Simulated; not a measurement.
# GaP (F-43m): thermal expansion from first principles

Wanted: α(T), C_P(T) and B(T) of GaP in the quasi-harmonic approximation.

Experimental results on record:
- volume expansion coefficient 15.9 1e-6/K, heat capacity C_P per formula unit 44.2 J/mol/K and bulk modulus 88.7 GPa near room temperature (given in “High-Throughput Prediction of Finite-Temperature Properties using the Quasi-Harmonic Approximation”, 2016, arXiv:1603.06924)

Calculated with an electronic-structure code; DFT LDA, scalar-relativistic, plane waves, PAW.

## (1) Set-up

Symmetry: F-43m, No. 216, cubic system. Conventional cell: a = 5.451 Å, b = 5.451 Å, c = 5.451 Å, α = 90.00°, β = 90.00°, γ = 90.00°. Nearest to Ga lie 4 P at 2.36 Å. Nearest to P lie 4 Ga at 2.36 Å. Farther neighbours are not listed.

## (2) A first coarse run

Before spending time, one coarse run tells the gap and the pressure of the starting cell.

The input, input.yaml:

```yaml
crystal:
  lattice:
    - [0.0, 2.72525, 2.72525]
    - [2.72525, 0.0, 2.72525]
    - [2.72525, 2.72525, 0.0]
  atoms:
    - { symbol: Ga, position: [0.0, 0.0, 0.0] }
    - { symbol: P, position: [0.25, 0.25, 0.25] }
kpoints:
  mp_grid: { grid: [6, 6, 6] }
hamiltonian:
  xc: lda
scf:
  occupations: { method: gaussian, width: 0.1 }
output:
  forces: true
  stress: true
  eigenvalues: true
```

Run with:

```
> dft run input.yaml --threads 4 --pin off --max-ram 16384MiB --backend cpu --events-out ev --progress --plain --runs-dir out
```

Numbers of over 12 decimals in the logs are rounded to 6 here.

Log:

```text
Engine: dft, x86_64-unknown-linux-gnu
Pseudopotentials: kind: paw
Pseudopotential: Ga, paw, valence charge 13, recommended cutoff 420 eV (normal), Ga.paw
Pseudopotential: P, paw, valence charge 5, recommended cutoff 420 eV (normal), P.paw
Functional definition: SPW92
  exchange = slater_x
  correlation = pw_c
Crystal: 2 atoms, lattice volume = 40.481 Å³
Basis set: ecut = 420 eV, 749 PW (Γ)
Bands: 13, of which v1, the nominal top of the filled ones, is band 9 counted from 1 (8 counted from 0)
Symmetry: 24 space group operations
Space group: F-43m (ITA 216), of the structure as read, at distance tolerance 3.4e-5 Å
k-points: 16 of 216 (time reversal used)
Non-local potential: Ga, projectors of the file, l = 0: 2, l = 1: 2, l = 2: 3, l = 3: 1
Non-local potential: P, projectors of the file, l = 0: 2, l = 1: 2, l = 2: 2
PAW form: soft (Blöchl's): semilocal exchange-correlation on the pseudo side does not see the compensation charge
PAW frozen core: Ga, regenerated for the run's functional, and the local potential with it (the file was generated under x = pbe(κ = 0.804, μ = 0.219515), c = pbe(β = 0.066725))
PAW frozen core: P, regenerated for the run's functional, and the local potential with it (the file was generated under x = pbe(κ = 0.804, μ = 0.219515), c = pbe(β = 0.066725))
PAW one-centre angular grid: Ga, 590 points (default); XC on 64 Gauss nodes
PAW one-centre angular grid: P, 110 points (default); XC on 64 Gauss nodes
Initial density: superposition of atomic densities (neutral atoms: chi_scale 0, normalization atom), corrected by the library's trained network
Initial wavefunctions: pseudopotential atomic-orbital guess
Functional: x = slater, c = lda
SCF iter   1: F=—  HF=-4433.744235 eV  |F-HF|=—  |Δ(HF+E_count)|=         —  Δρ=6.00e-3  dr2=1.48e-2  ethr=1.77e-3  ⟨swp⟩=6.1  Hψ=1344  notcnv=0
preconditioner: auto → none  [insulator: Δε(μ)=1.435 eV  Ē_g=15.498 eV  σ=0.100 eV  W_gap=1.00  n_scr=14 (ndim 8)  ℏωp=24.8 eV  f_vac=0.011  D(μ)=0.00/eV (n_scr^D=0)  ε∞_Penn≈3.6]
SCF iter   2: F=—  HF=-4433.739062 eV  |F-HF|=—  |Δ(HF+E_count)|=   5.17e-3  Δρ=2.96e-3  dr2=1.56e-3  ethr=8.21e-5  ⟨swp⟩=1.9  Hψ=376  notcnv=0
SCF iter   3: F=—  HF=-4433.738651 eV  |F-HF|=—  |Δ(HF+E_count)|=   4.11e-4  Δρ=9.40e-4  dr2=2.74e-4  ethr=8.64e-6  ⟨swp⟩=2.0  Hψ=359  notcnv=0
SCF iter   4: F=—  HF=-4433.738550 eV  |F-HF|=—  |Δ(HF+E_count)|=   1.01e-4  Δρ=3.47e-4  dr2=2.23e-5  ethr=1.52e-6  ⟨swp⟩=2.0  Hψ=350  notcnv=0
SCF iter   5: F=—  HF=-4433.738545 eV  |F-HF|=—  |Δ(HF+E_count)|=   4.55e-6  Δρ=1.85e-5  dr2=9.79e-8  ethr=1.24e-7  ⟨swp⟩=2.9  Hψ=362  notcnv=0
SCF iter   6: F=-4433.738545 eV  HF=-4433.738545 eV  |F-HF|=4.29e-9  |Δ(HF+E_count)|=   8.70e-9  Δρ=3.70e-6  dr2=6.63e-9  ethr=5.44e-10  ⟨swp⟩=4.4  Hψ=1121  notcnv=0
SCF 1 converged in 6 iterations: F = -4433.738545 eV  dr2 = 6.63e-9
  greatest PAW one-centre occupation: 0.994 electrons in one spin orbital (limit 2), on the Ga atom at site 0 (counted from 0), in its partial waves of l = 2
SCF converged after 6 iterations
Free energy (F): -4433.738545 eV
Harris-Foulkes:  -4433.738545 eV  (|F-HF|=4.29e-9)
Internal energy: -4433.738545 eV  (E = F + TS)
E sigma→0 (E₀):  -4433.738545 eV
Fermi energy:    7.591949 eV
--- Per-component energies (eV) ---
  E_band       = -64.404390
  E_kinetic    = 186.696888
  E_local      = -2206.027516  (includes V_loc(G=0)·N_el)
  E_nonlocal   = 462.041098
  E_hartree    = 1017.480605
  E_xc         = -130.094121
  E_vxc        = -119.631435  (∫ρ·V_xc dr)
  E_paw        = -2453.036271  (= ΣΔE_a)
  E_vpaw       = -422.446254  (= ΣTr[D̂ρ^β])
  E_aug_tail   = -0.000117  (compensation charges beyond the density's cutoff)
  E_ewald      = -1312.644944
  E_core_change = 1.845831  (= ΣΔE_core)
  E_smearing   = -0.000000  (= −TS)
  E_closure    = 0.000000  (closes the sum)
  Σ components = -4433.738545   (vs F -4433.738545, Δ=0.00e0)
--- Forces (eV/Å), atoms counted from 1 ---
  atom   1  Ga     0.00000000    -0.00000000     0.00000000
  atom   2  P     -0.00000000     0.00000000     0.00000000
  max |Σ_I F_I| component: 9.25e-17 eV/Å
--- Stress (GPa, compression-positive) ---
       -2.730405       0.000000      -0.000000
       -0.000000      -2.730405       0.000000
        0.000000       0.000000      -2.730405
  P = ⅓ Tr σ = -2.7304 GPa (-27.304 kbar)
--- Band table (eV; the first three rows and the last of 16) ---
  k-point 0: bands = [... 5 lower, -5.6732, 6.8480, 6.8480, 6.8480, 8.4543, 10.6292, 10.6292, 10.6292]
  k-point 1: bands = [... 5 lower, -5.3172, 4.4042, 6.4703, 6.4703, 9.0909, 11.1818, 11.1818, 11.7258]
  k-point 2: bands = [... 5 lower, -4.3650, 1.5694, 5.9296, 5.9296, 8.5719, 11.5617, 11.5617, 14.2503]
  k-point 15: bands = [... 5 lower, -2.6005, 0.1418, 3.4274, 3.5340, 10.1911, 10.3705, 14.2598, 14.2846]
```

It took 1.5 s on 4 threads of Intel Xeon Platinum 8559C (Emerald Rapids), shared host; peak memory 0.35 GiB.

This step gave:

* pressure: -2.730 GPa
* gap on the k-mesh: 1.491 eV
* volume per atom: 20.24 Å³

The start is under -2.7 GPa at this level and looks like an insulator or semiconductor on this mesh.

## (3) Finding the static equilibrium

The vibrations must be taken about the equilibrium of this functional, not about the starting cell, so the structure is relaxed.

input.yaml, the sections that differ from step 2:

```yaml
kpoints:
  mp_grid: { grid: [8, 8, 8] }
scf:
  occupations: { method: gaussian, width: 0.02 }
relax:
  adjacent_minimum: "off"
  f_tol: 0.005
  max_steps: 80
  cell: { stress_tol: 0.05 }
# crystal, hamiltonian, output: as in step 2
```

Log:

```text
[...]
Crystal: 2 atoms, lattice volume = 40.481 Å³
Basis set: ecut = 420 eV, 749 PW (Γ)
Bands: 13, of which v1, the nominal top of the filled ones, is band 9 counted from 1 (8 counted from 0)
Symmetry: 24 space group operations
[...]
k-points: 29 of 512 (time reversal used)
[...]
SCF iter   1: F=—  HF=-4433.760303 eV  |F-HF|=—  |Δ(HF+E_count)|=         —  Δρ=6.34e-3  dr2=1.69e-2  ethr=1.77e-3  ⟨swp⟩=6.5  Hψ=2585  notcnv=0
[...]
SCF iter   6: F=-4433.754006 eV  HF=-4433.754006 eV  |F-HF|=6.82e-9  |Δ(HF+E_count)|=   1.45e-8  Δρ=4.09e-6  dr2=8.70e-9  ethr=5.56e-10  ⟨swp⟩=6.8  Hψ=1879  notcnv=0
SCF 1 converged in 6 iterations: F = -4433.754006 eV  dr2 = 8.70e-9
[...]
relax step   1: F+E_penalty+E_count = -4433.75400642 eV  Δ(F+E_penalty+E_count) = +0.000e0 eV  max|allowed force component| = 2.776e-16 eV/Å  Δτ_max = 0.0000 Å  P = -2.749 GPa  Ω = 40.481 Å³  (6 SCF iters, dr2 threshold 1.00e-7 eV, accepted)
Crystal: 2 atoms, lattice volume = 39.560 Å³
[...]
iter 1 solved again at ethr=4.96e-6 eV; its pass at ethr=3.10e-3 eV (dr2=8.93e-4 eV) is discarded
[...]
SCF iter   5: F=-4433.764752 eV  HF=-4433.764752 eV  |F-HF|=2.96e-9  |Δ(HF+E_count)|=   3.75e-7  Δρ=1.51e-5  dr2=5.05e-8  ethr=1.11e-9  ⟨swp⟩=7.0  Hψ=2039  notcnv=0
SCF 2 converged in 5 iterations: F = -4433.764752 eV  dr2 = 5.05e-8
relax step   2: F+E_penalty+E_count = -4433.76475210 eV  Δ(F+E_penalty+E_count) = -1.075e-2 eV  max|allowed force component| = 6.939e-17 eV/Å  Δτ_max = 0.0000 Å  P = -0.861 GPa  Ω = 39.560 Å³  energy of the carried Pulay correction = +2.548e-4 eV  (5 SCF iters, dr2 threshold 2.00e-7 eV, accepted)
Crystal: 2 atoms, lattice volume = 39.154 Å³
[...]
SCF iter   4: F=-4433.765902 eV  HF=-4433.765902 eV  |F-HF|=2.11e-7  |Δ(HF+E_count)|=   7.79e-7  Δρ=2.39e-5  dr2=1.15e-7  ethr=1.11e-9  ⟨swp⟩=5.0  Hψ=2210  notcnv=0
SCF 3 converged in 4 iterations: F = -4433.765902 eV  dr2 = 1.15e-7
relax step   3: F+E_penalty+E_count = -4433.76590202 eV  Δ(F+E_penalty+E_count) = -1.150e-3 eV  max|allowed force component| = 5.089e-17 eV/Å  Δτ_max = 0.0000 Å  P = +0.052 GPa  Ω = 39.154 Å³  energy of the carried Pulay correction = +3.690e-4 eV  (4 SCF iters, dr2 threshold 2.00e-7 eV, accepted)
[...]
relax step   4: F+E_penalty+E_count = -4433.76589950 eV  Δ(F+E_penalty+E_count) = +2.513e-6 eV  max|allowed force component| = 8.789e-17 eV/Å  Δτ_max = 0.0000 Å  P = +0.001 GPa  Ω = 39.176 Å³  energy of the carried Pulay correction = +3.628e-4 eV  (4 SCF iters, dr2 threshold 6.71e-9 eV, accepted)
[...]
SCF iter   1: F=—  HF=-4433.765546 eV  |F-HF|=—  |Δ(HF+E_count)|=         —  Δρ=3.96e-5  dr2=1.18e-7  ethr=1.45e-6  ⟨swp⟩=3.0  Hψ=3473  notcnv=0
eigensolver tolerance schedule: the retry pair's looser diagonalisation over-reported the residual by 2213.54 of it (diagonalisation noise at an unbounded share of the residual, at the tolerance the schedule requests for it); recorded, not acted on — ethr = c·dr2/N_el stays at c = 1.0e-1
[...]
SCF iter   2: F=—  HF=-4433.765545 eV  |F-HF|=—  |Δ(HF+E_count)|=   1.34e-6  Δρ=2.55e-5  dr2=7.83e-8  ethr=6.53e-10  ⟨swp⟩=2.8  Hψ=697  notcnv=0
[...]
SCF iter   5: F=-4433.765545 eV  HF=-4433.765545 eV  |F-HF|=5.46e-12  |Δ(HF+E_count)|=  2.18e-11  Δρ=2.94e-7  dr2=7.24e-12  ethr=1.00e-12  ⟨swp⟩=7.3  Hψ=2056  notcnv=0
SCF 5 converged in 5 iterations: F = -4433.765545 eV  dr2 = 7.24e-12
relax step   5: F+E_penalty+E_count = -4433.76554488 eV  Δ(F+E_penalty+E_count) = +3.546e-4 eV  max|allowed force component| = 6.939e-17 eV/Å  Δτ_max = 0.0000 Å  P = -0.005 GPa  Ω = 39.176 Å³  stress off target by 4.62e-3 GPa  SCF on the basis re-selected at this cell (its energy is not comparable with the rows above)  (5 SCF iters)
basis re-selected at this cell: Δ(F+E_penalty+E_count) = +3.546e-4 eV, ΔP = -0.005 GPa vs the last step (what re-selecting the basis moved, of the pressure what is left beyond the Pulay correction that the steps carried, after the strain that the cell walked since its last selection, with what the two solves' SCF thresholds leave and, on support functions, any second-order correction that the steps lacked; it is no m [...]
SCF converged after 5 iterations
Free energy (F): -4433.765545 eV
[...]
Internal energy: -4433.765545 eV  (E = F + TS)
E sigma→0 (E₀):  -4433.765545 eV
Fermi energy:    7.976980 eV
[...]
--- Stress (GPa, compression-positive) ---
       -0.004617      -0.000000      -0.000000
       -0.000000      -0.004617       0.000000
       -0.000000       0.000000      -0.004617
  P = ⅓ Tr σ = -0.0046 GPa (-0.046 kbar)
--- Band table (eV; the first three rows and the last of 29) ---
  k-point 0: bands = [... 5 lower, -5.5087, 7.2617, 7.2617, 7.2617, 9.1426, 11.0386, 11.0386, 11.0386]
  k-point 1: bands = [... 5 lower, -5.2976, 5.5793, 7.0151, 7.0151, 9.7185, 11.4059, 11.4059, 11.6762]
  k-point 2: bands = [... 5 lower, -4.6974, 3.2512, 6.5579, 6.5579, 9.3632, 11.9249, 11.9249, 13.6086]
  k-point 28: bands = [... 5 lower, -2.2470, 0.4738, 3.4835, 3.6265, 11.8601, 12.1655, 13.2567, 13.3183]
--- Relaxed structure (4 steps of the walk, 4 accepted, 1 SCFs on fresh bases) ---
  F+E_penalty+E_count = -4433.76554488 eV   max|allowed force component| = 6.939e-17 eV/Å   (the final SCF, on the basis selected at the relaxed cell)
  cell:  # Å, volume = 39.1760 Å³
    - [0, 2.695650, 2.695650]
    - [2.695650, 0, 2.695650]
    - [2.695650, 2.695650, 0]
  atoms:
    - { symbol: Ga, position: [0, 0, 0] }
    - { symbol: P, position: [0.25, 0.25, 0.25] }
```

The job ended after 2.5 s (4 threads; peak memory 0.4 GiB; 8.4 s of CPU time).

The steps of the relaxation:

```csv
step,energy less that of the first step (eV),largest force component (eV/Å),pressure (GPa),volume (Å³)
1,0.0000,0.0000,-2.75,40.48
2,-0.0107,0.0000,-0.86,39.56
3,-0.0119,0.0000,0.05,39.15
4,-0.0119,0.0000,0.00,39.18
5*,-0.0115,0.0000,0.00,39.18
```

Relaxation steps marked * repeat the geometry before them on a plane-wave basis chosen anew for their cell, so energy and pressure can jump there.

The run keeps the 24 symmetry operations that it works with, so distortions that break them were not tested.

```csv
"conventional cell, symmetrised",before,after,change
a (Å),5.451,5.391,-1.1 %
b (Å),5.451,5.391,-1.1 %
c (Å),5.451,5.391,-1.1 %
volume (Å³/atom),20.24,19.59,-3.2 %
```

The relaxed structure:

```cif
data_structure
_symmetry_space_group_name_H-M 'P 1'
_symmetry_Int_Tables_number 1
_cell_length_a 3.8122
_cell_length_b 3.8122
_cell_length_c 3.8122
_cell_angle_alpha 60.000
_cell_angle_beta 60.000
_cell_angle_gamma 60.000
_cell_volume 39.18
loop_
_atom_site_label
_atom_site_type_symbol
_atom_site_fract_x
_atom_site_fract_y
_atom_site_fract_z
_atom_site_occupancy
Ga1 Ga 0.00000 0.00000 0.00000 1
P2 P 0.25000 0.25000 0.25000 1
```

This step gave:

- pressure: -0.004617 GPa
- gap on the k-mesh: 1.431 eV
- volume per atom: 19.59 Å³

The relaxation ends with a pressure of 0.00 GPa.

## (4) Tight relaxation

The relaxation is repeated with tighter thresholds on force and stress, since phonons are sensitive to what is left; a change of mesh or smearing in the input moves the cell too.

input.yaml, the sections that differ from step 3:

```yaml
crystal:
  lattice:
    - [0.0, 2.6956500585, 2.6956500585]
    - [2.6956500585, 0.0, 2.6956500585]
    - [2.6956500585, 2.6956500585, 0.0]
  atoms:
    - { symbol: Ga, position: [0.0, 0.0, 0.0] }
    - { symbol: P, position: [0.25, 0.25, 0.25] }
scf:
  occupations: { method: fixed }
relax:
  adjacent_minimum: "off"
  f_tol: 0.001
  max_steps: 60
  cell: { stress_tol: 0.01 }
# kpoints, hamiltonian, output: as in step 3
```

Log:

```text
[...]
Crystal: 2 atoms, lattice volume = 39.176 Å³
Basis set: ecut = 420 eV, 749 PW (Γ)
Bands: 13, of which v1, the nominal top of the filled ones, is band 9 counted from 1 (8 counted from 0)
Symmetry: 24 space group operations
[...]
k-points: 29 of 512 (time reversal used)
[...]
k-point 28: bands = [... 5 lower, -2.2470, 0.4738, 3.4835, 3.6265, 11.8601, 12.1655, 13.2567, 13.3183]
--- Relaxed structure (1 steps of the walk, 1 accepted, 1 SCFs on fresh bases) ---
[...]
cell:  # Å, volume = 39.1760 Å³
    - [0.0, 2.6956500585, 2.6956500585]
    - [2.6956500585, 0.0, 2.6956500585]
    - [2.6956500585, 2.6956500585, 0.0]
  atoms:
    - { symbol: Ga, position: [0.0, 0.0, 0.0] }
    - { symbol: P, position: [0.25, 0.25, 0.25] }
[key lines of the parts left out:]
SCF converged after 6 iterations
Free energy (F): -4433.765545 eV
Fermi energy:    7.261654 eV
P = ⅓ Tr σ = -0.0046 GPa (-0.046 kbar)
```

Run time: 0.83 s. Hardware: 4 threads; peak memory 0.38 GiB; 2.5 s of CPU time.

Little changed from the start: no atom moved by 0.005 Å and no cell edge by 0.1 %.

The residual pressure is -0.0046 GPa, small enough for phonons.

(Part 1 of 3 ends here.)

[Logs are printed without paths, hosts, clocks, repeated set-up lines and the standing remarks that a program may print on its own settings, such as how far it seeks lower states.]

[Hosts, paths, dates, database ids (printed as entryN), source tags and the programs' standing remarks are cut or masked in the printed files.]

[A step with changed settings may run another functional than the one named; its input shows which.]
